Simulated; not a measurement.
## SnO2 (Cassiterite): band gap by G0W0 on HSE06

How far does one-shot GW move the HSE06 gap of SnO2 (Cassiterite)?

Program: an electronic-structure code. Level of theory: HSE06, then G0W0 on it, plane waves, PAW. Results are calculated unless marked as measured.

**What was measured.**

- Gap 3.6 eV: experimental gap quoted from earlier work; bulk crystal (quoted in “Study on the Photocatalytic Properties of Flower-Shaped SnO2”, 2022, pmc:9565917).

This is a report of a sequence of runs, with most program output left out.

In doubt: masses and optical values from hybrid runs of this build are listed as unsure (step 3), which bears on the screening that GW takes from such a start.

## (1) The starting structure

It takes space group P4_2/mnm (No. 136, tetragonal). The conventional cell has a = 4.738 Å, b = 4.738 Å, c = 3.187 Å, α = 90.00°, β = 90.00°, γ = 90.00°. Nearest to Sn lie 6 O at 2.05 to 2.06 Å. Nearest to O lie 3 Sn at 2.05 to 2.06 Å. Farther neighbours and most contacts between anions are not listed.

The cell and positions come from the Crystallography Open Database and are kept as given unless a step says otherwise. The default PAW set here is soft_2. Its files were made with PBE.

## (2) HSE06 levels on the mesh and at the corners of the zone

HSE06 mixes in a quarter of exact exchange at short range. Exchange couples all pairs of k points, which makes a full band path dear, so levels are read on the mesh and at chosen points.

This step: DFT, HSE06, plane waves, PAW.

Input file input.yaml:

```yaml
crystal:
  lattice:
    - [4.738, 0.0, 0.0]
    - [0.0, 4.738, 0.0]
    - [0.0, 0.0, 3.1865]
  atoms:
    - { symbol: Sn, position: [0.0, 0.0, 0.0] }
    - { symbol: Sn, position: [0.5, 0.5, 0.5] }
    - { symbol: O, position: [0.3071, 0.3071, 0.0] }
    - { symbol: O, position: [0.1929, 0.8071, 0.5] }
    - { symbol: O, position: [0.6929, 0.6929, 0.0] }
    - { symbol: O, position: [0.8071, 0.1929, 0.5] }
kpoints:
  mp_grid: { grid: [4, 4, 4] }
  band_path:
    path:
      - [0.0, 0.0, 0.0]
      - [0.0, 0.5, 0.0]
      - [0.5, 0.5, 0.0]
      - [0.0, 0.0, 0.5]
      - [0.0, 0.5, 0.5]
      - [0.5, 0.5, 0.5]
    npoints: 1
hamiltonian:
  xc: hse06
scf:
  occupations: { method: fixed }
  n_extra_bands: 6
output:
  forces: true
  stress: true
  eigenvalues: true
```

Command:

```console
dft run input.yaml --threads 3 --pin off --max-ram 64512MiB --backend cuda --events-out ev --progress --plain --runs-dir out --devices 1 --max-vram 24GiB  # rebuilt from the run's record
```

Run time: 20 s. Hardware: 1 × NVIDIA H100 80GB HBM3 (shared by 3 runs) with 3 threads of AMD EPYC 7R13 (Zen 3), shared host; peak memory 2.1 GiB.

This step gave:

* gap: 3.041 eV
* valence top at: Γ
* conduction bottom at: Γ
* least direct gap: 3.041 eV
* exact-exchange fraction: 0.25

The gap is direct, at Γ.

## (3) G0W0 on the 4×4×4 mesh

G0W0 replaces the xc potential by the self-energy, built once from these orbitals. Only a window of levels is corrected, while the sums run over the empty bands that the input names.

This step: G0W0 on HSE06, plane waves, PAW.

input.yaml, the sections that differ from step 2:

```yaml
kpoints:
  mp_grid: { grid: [4, 4, 4] }
scf:
  occupations: { method: fixed }
gw:
  n_empty_bands: 459
  ecut_chi: 200.0
  qp_bands: [v2, c2]
  qp_kpoints: band_edges
  screening: { model: contour_deformation }
# crystal, hamiltonian: as in step 2
# output: removed
```

The job ended after 46 s (1 × NVIDIA H100 80GB HBM3 (shared by 3 runs) with 3 threads; peak memory 2.3 GiB).

Numbers from this step:

| Item | Value |
| --- | --- |
| bands summed | 485 |
| RPA ε∞ on this mesh (eigenvalues) | 3.338, 3.338, 3.706 |
| plane waves in the screening matrix | 471 |
| q-points in the mesh | 64 |
| G0W0 gap on the mesh | 3.739 eV |
| k of the valence top | 0, 0, 0 |
| k of the conduction bottom | 0, 0, 0 |
| starting gap on the mesh | 3.041 eV |
| Z at the valence top | 0.7890 |
| Z at the conduction bottom | 0.8519 |
| least direct G0W0 gap on the computed points | 3.739 eV |

The gap on the mesh goes from 3.04 eV to 3.74 eV, a correction of +0.70 eV. Between the two edge states, bare exchange in place of the xc potential would open the gap by 8.82 eV, and correlation takes back 8.12 eV.

Limits: finite bands, cutoff and mesh; no spin-orbit coupling; coarse k mesh. v1 is the top filled band, c1 the lowest empty one. Levels before and after the correction, in eV, zero at the valence-band top of each column:

```
       conduction bottom  valence top
HSE06               3.04         0.00
 G0W0               3.74         0.00
```

```
       level  occupation  energy (eV)
HSE06   Γ v2           2       -0.713
HSE06   Γ v1           2        0.000
HSE06   Γ c1           0        3.041
HSE06   Γ c2           0        8.196
 G0W0   Γ v2           2       -0.710
 G0W0   Γ v1           2        0.000
 G0W0   Γ c1           0        3.739
 G0W0   Γ c2           0        8.962
```

The parts of the quasiparticle energy at the two band edges (eV; QP = start + Σx + Σc − Vxc):

```
 run               edge  start      Σx     Σc     Vxc     Z     QP
G0W0        valence top   8.19  -27.19   4.44  -22.49  0.79   7.93
G0W0  conduction bottom  11.23  -13.61  -3.68  -17.74  0.85  11.67
```

For a hybrid start, Vxc holds its share of exact exchange.

## (4) Summary of results

```
HSE06 gap            : 3.04 eV, direct
G0W0 gap on the mesh : 3.74 eV, from k = Γ to k = Γ
GW settings          : 4×4×4 mesh, 459 empty bands, screening to 200 eV
known limits         : not at the basis limit; no spin-orbit coupling; coarse k mesh
```

What this shows: The correction moves the gap on the mesh from 3.04 eV to 3.74 eV (+0.70 eV): the valence edge shifts by −0.26 eV and the conduction edge by +0.44 eV on the run's own scale. Z is 0.79 and 0.85 at the edges, as usual for well-defined quasiparticles. The GW step took 46 s, about 2.3 times the 20 s of the HSE06 step. Bands and cutoff are finite, so the gap is not at the basis limit. The miss can reach some tenths of an eV and take either sign; the mesh is an error of its own. Against experiment, by G0W0@HSE06: the gap of 3.74 eV lies +0.14 eV from the measured 3.6 eV (kind not stated, quoted 2022). The calculation has static nuclei and no excitons; a measured gap holds zero-point and thermal motion, which mostly lowers it. The 4×4×4 mesh is coarse for this cell (its supercell is 13 Å along the shortest edge). The RPA ε∞ on it, from the HSE06 start, is 3.34 and 3.71; such meshes misread the long-range screening, most where the gap is narrow. The many-body steps are scalar-relativistic: spin-orbit coupling is not in them.

[Paths, hosts, dates, memory and timing lines, banners, echoed tables and standing remarks are left out of the program output.]

[Logs are printed without paths, hosts, clocks, repeated set-up lines and the standing remarks that a program may print on its own settings, such as how far it seeks lower states.]

[Runs of the session that timed out or met a known fault of the program may be left out.]

[Cells called generated may have been cut or substituted from an entry of the Crystallography Open Database or the Materials Project.]

[Hosts, paths, dates, database ids (printed as entryN), source tags and the programs' standing remarks are cut or masked in the printed files.]
